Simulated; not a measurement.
## Magnetic state of EuAl4Si2Rh from several starts

Wanted: the moments of EuAl4Si2Rh and the energy of each order that was tried.

Main program and level: unnamed code; PBEsol with U = 6 eV on Eu f; plane-wave spin-polarised DFT, collinear, default PAW files, self-consistent single point.

This is a report of a sequence of runs, with most program output left out.

### 1. The starting structure

It takes space group P4/mmm (No. 123, tetragonal). Conventional cell: a = 4.176 Å, b = 4.176 Å, c = 8.289 Å, α = 90.00°, β = 90.00°, γ = 90.00°. Nearest to Eu lie 8 Si at 3.18 Å and 8 Al at 3.45 Å. Nearest to Al lie 2 Rh at 2.51 Å and 2 Si at 2.61 Å and 5 Al at 2.79 to 2.95 Å and 2 Eu at 3.45 Å. Nearest to Si lie 1 Si at 2.36 Å and 4 Al at 2.61 Å and 4 Eu at 3.18 Å. Nearest to Rh lie 8 Al at 2.51 Å. Farther neighbours are not listed.

### 2. Order 1, typed as ferro +

A self-consistent run from these starting moments shows which magnetic state they lead to.

All moments start parallel, the simplest order.

Contents of input.yaml:

```yaml
crystal:
  lattice:
    - [4.176, 0.0, 0.0]
    - [0.0, 4.176, 0.0]
    - [0.0, 0.0, 8.289]
  atoms:
    - { symbol: Eu, position: [0.0, 0.0, 0.5], spin: 7.0 }
    - { symbol: Al, position: [0.0, 0.5, 0.168] }
    - { symbol: Al, position: [0.5, 0.0, 0.168] }
    - { symbol: Al, position: [0.0, 0.5, 0.832] }
    - { symbol: Al, position: [0.5, 0.0, 0.832] }
    - { symbol: Si, position: [0.5, 0.5, 0.3574] }
    - { symbol: Si, position: [0.5, 0.5, 0.6426] }
    - { symbol: Rh, position: [0.0, 0.0, 0.0] }
magnetization:
  spin_polarized: true
kpoints:
  mp_grid: { grid: [8, 8, 4] }
hamiltonian:
  xc: pbesol
  hubbard:
    sites: [{ species: Eu, l: f, u_eff: 6.0 }]
    projectors: ortho-atomic
scf:
  occupations: { method: fermi_dirac, width: 0.05 }
  lower_state_search: "off"
checkpoint:
  write: ground.run
  compress: false
  write_wavefunctions: false
  write_every: 100000
```

Run with:

```sh
dft run input.yaml --threads 8 --pin off --max-ram 15360MiB --backend cpu --events-out ev --progress --plain --runs-dir out
```

It took 12 s on 8 threads of Intel Xeon at 2.70GHz, shared host; peak memory 1 GiB; 75 s of CPU time.

Site moment by atom:

```csv
atom,site moment (μB)
Eu1,6.88
Al2,0.00
Al3,0.00
Al4,0.00
Al5,0.00
Si6,-0.01
Si7,-0.01
Rh8,0.00
```

The run ends ferromagnetic, with moments up to 6.88 μB.

### 3. Order 2, typed as antiferro q=(1/2,1/2,0) +−

Wavevectors q are in fractions of the reciprocal vectors of the first cell as typed.

Opposed moments come next; the k mesh has the same density, so that energies compare.

The cell is doubled to 16 atoms to hold this order.

input.yaml, the sections that differ from step 2:

```yaml
crystal:
  lattice:
    - [8.352, 0.0, 0.0]
    - [4.176, 4.176, 0.0]
    - [0.0, 0.0, 8.289]
  atoms:
    - { symbol: Eu, position: [0.0, 0.0, 0.5], spin: 7.0 }
    - { symbol: Eu, position: [0.5, 0.0, 0.5], spin: -7.0 }
    - { symbol: Al, position: [0.75, 0.5, 0.168] }
    - { symbol: Al, position: [0.25, 0.5, 0.168] }
    - { symbol: Al, position: [0.25, 0.0, 0.168] }
    - { symbol: Al, position: [0.75, 0.0, 0.168] }
    - { symbol: Al, position: [0.75, 0.5, 0.832] }
    - { symbol: Al, position: [0.25, 0.5, 0.832] }
    - { symbol: Al, position: [0.25, 0.0, 0.832] }
    - { symbol: Al, position: [0.75, 0.0, 0.832] }
    - { symbol: Si, position: [0.0, 0.5, 0.3574] }
    - { symbol: Si, position: [0.5, 0.5, 0.3574] }
    - { symbol: Si, position: [0.0, 0.5, 0.6426] }
    - { symbol: Si, position: [0.5, 0.5, 0.6426] }
    - { symbol: Rh, position: [0.0, 0.0, 0.0] }
    - { symbol: Rh, position: [0.5, 0.0, 0.0] }
kpoints:
  mp_grid: { grid: [4, 8, 4] }
# magnetization, hamiltonian, scf, checkpoint: as in step 2
```

Wall time 15 s (8 threads); peak memory 2.1 GiB; 1.7 min of CPU time.

Site moment by atom:

```csv
atom,site moment (μB)
Eu1,6.88
Eu2,-6.88
Al3,0.00
Al4,0.00
Al5,0.00
Al6,0.00
Al7,0.00
Al8,0.00
Al9,0.00
Al10,0.00
Si11,0.00
Si12,0.00
Si13,0.00
Si14,0.00
Rh15,-0.01
Rh16,0.01
```

The run ends antiferromagnetic, with moments up to 6.88 μB, 0.128 meV an atom above the first run in free energy.

### 4. Order 3, typed as antiferro q=(0,1/2,0) +−

The density is converged from the given moments; the state reached depends on that start.

The cell is doubled to 16 atoms to hold this order.

This run holds the same structure in another cell (a 8.352 → 4.176 Å, b 5.906 → 8.352 Å, γ 45.0 → 90.0°).

input.yaml, the sections that differ from step 3:

```yaml
crystal:
  lattice:
    - [4.176, 0.0, 0.0]
    - [0.0, 8.352, 0.0]
    - [0.0, 0.0, 8.289]
  atoms:
    - { symbol: Eu, position: [0.0, 0.0, 0.5], spin: 7.0 }
    - { symbol: Eu, position: [0.0, 0.5, 0.5], spin: -7.0 }
    - { symbol: Al, position: [0.0, 0.25, 0.168] }
    - { symbol: Al, position: [0.0, 0.75, 0.168] }
    - { symbol: Al, position: [0.5, 0.0, 0.168] }
    - { symbol: Al, position: [0.5, 0.5, 0.168] }
    - { symbol: Al, position: [0.0, 0.25, 0.832] }
    - { symbol: Al, position: [0.0, 0.75, 0.832] }
    - { symbol: Al, position: [0.5, 0.0, 0.832] }
    - { symbol: Al, position: [0.5, 0.5, 0.832] }
    - { symbol: Si, position: [0.5, 0.25, 0.3574] }
    - { symbol: Si, position: [0.5, 0.75, 0.3574] }
    - { symbol: Si, position: [0.5, 0.25, 0.6426] }
    - { symbol: Si, position: [0.5, 0.75, 0.6426] }
    - { symbol: Rh, position: [0.0, 0.0, 0.0] }
    - { symbol: Rh, position: [0.0, 0.5, 0.0] }
kpoints:
  mp_grid: { grid: [8, 4, 4] }
# magnetization, hamiltonian, scf, checkpoint: as in step 3
```

Wall time 25 s (8 threads); peak memory 2.6 GiB; 3 min of CPU time.

Site moment by atom:

```csv
atom,site moment (μB)
Eu1,6.89
Eu2,-6.89
Al3,0.00
Al4,0.00
Al5,0.00
Al6,0.00
Al7,0.00
Al8,0.00
Al9,0.00
Al10,0.00
Si11,0.00
Si12,0.00
Si13,0.00
Si14,0.00
Rh15,0.01
Rh16,-0.01
```

The run ends antiferromagnetic, with moments up to 6.89 μB, 0.169 meV an atom below the first run in free energy.

### 5. Ranking

Lowest of the starts tried; no proof of the ground state. Ranking, by row:

```csv
typed order,final state,order kept,energy over the lowest (meV an atom),energy (meV a magnetic atom),largest moment (μB),net moment (μB a cell),atoms
"antiferro q=(0,1/2,0) +-",antiferromagnetic,yes,0,0,6.885,0,16
ferro +,ferromagnetic,yes,0.169,1.353,6.882,7.006,8
"antiferro q=(1/2,1/2,0) +-",antiferromagnetic,yes,0.297,2.379,6.883,0,16
```

### 6. Do the couplings give these energies?

Couplings from a run on the lowest state (constrained moments), the nearest shells, then any above a tenth of the largest J:

```csv
pair,distance (Å),mean J (meV),range within the shell (meV)
Eu–Eu,4.18,0.287,0.16
Eu–Eu,5.91,-0.186,0
Eu–Eu,8.29,0.0950,0
Eu–Eu,8.35,0.0450,0
Eu–Eu,9.28,0.00181,0
Eu–Eu,9.34,-0.0679,0
Eu–Eu,10.18,-0.0132,0
```

With E = −Σ J e·e over ordered pairs, summed pair by pair out to 11.77 Å, the orders cost (meV a magnetic atom):

```csv
typed order,self-consistent,from the couplings
"antiferro q=(0,1/2,0) +-",0.0,0.0
ferro +,1.4,1.4
"antiferro q=(1/2,1/2,0) +-",2.4,2.6
```

### 7. What came out

| Property | Result |
| --- | --- |
| lowest state found | antiferromagnetic (typed antiferro q=(0,1/2,0) +−) |
| largest site moment in that state | 6.89 μB |
| net moment a cell in that state | 0 μB |
| next state | ferromagnetic, 1.35 meV a magnetic atom higher |

**Reading.** Of the runs that finished, the antiferromagnetic state from the start «antiferro q=(0,1/2,0) +−» lies lowest, with moments up to 6.89 μB, 1.4 meV a magnetic atom below the next, a ferromagnetic state. The two lowest states lie so close that the mesh, the functional or spin–orbit coupling could swap them. The moments on Eu change by no more than 1 % between the orders, so they keep their size. The couplings rank the orders as the self-consistent runs do; the largest miss is 0.254 meV, on an order at 2.38 meV.

**Limits.** Only free energies at a smearing of 0.05 eV are compared; with states at the Fermi level the differences shift at zero width. Only 3 distinct end states were reached, which is no proof of the ground state: further patterns and wavevectors are not in the ranking. The cell is a database entry; whether it is the phase that this substance takes at low temperature was not checked, so the results belong to this structure alone. The program's own search for lower states was off in the run that this rests on. The 4f shell is half filled, so it carries no orbital moment to first order.

[Logs and program files are shortened in this print: banners, set-up blocks, solver, clock and traceback lines can be left out without a mark of their own.]

[Logs are printed without paths, hosts, clocks, repeated set-up lines and the standing remarks that a program may print on its own settings, such as how far it seeks lower states.]

[Hosts, paths, dates, database ids (printed as entryN), source tags and the programs' standing remarks are cut or masked in the printed files.]

[Where a cell is said to come from a database of computed structures, the database is the Materials Project.]
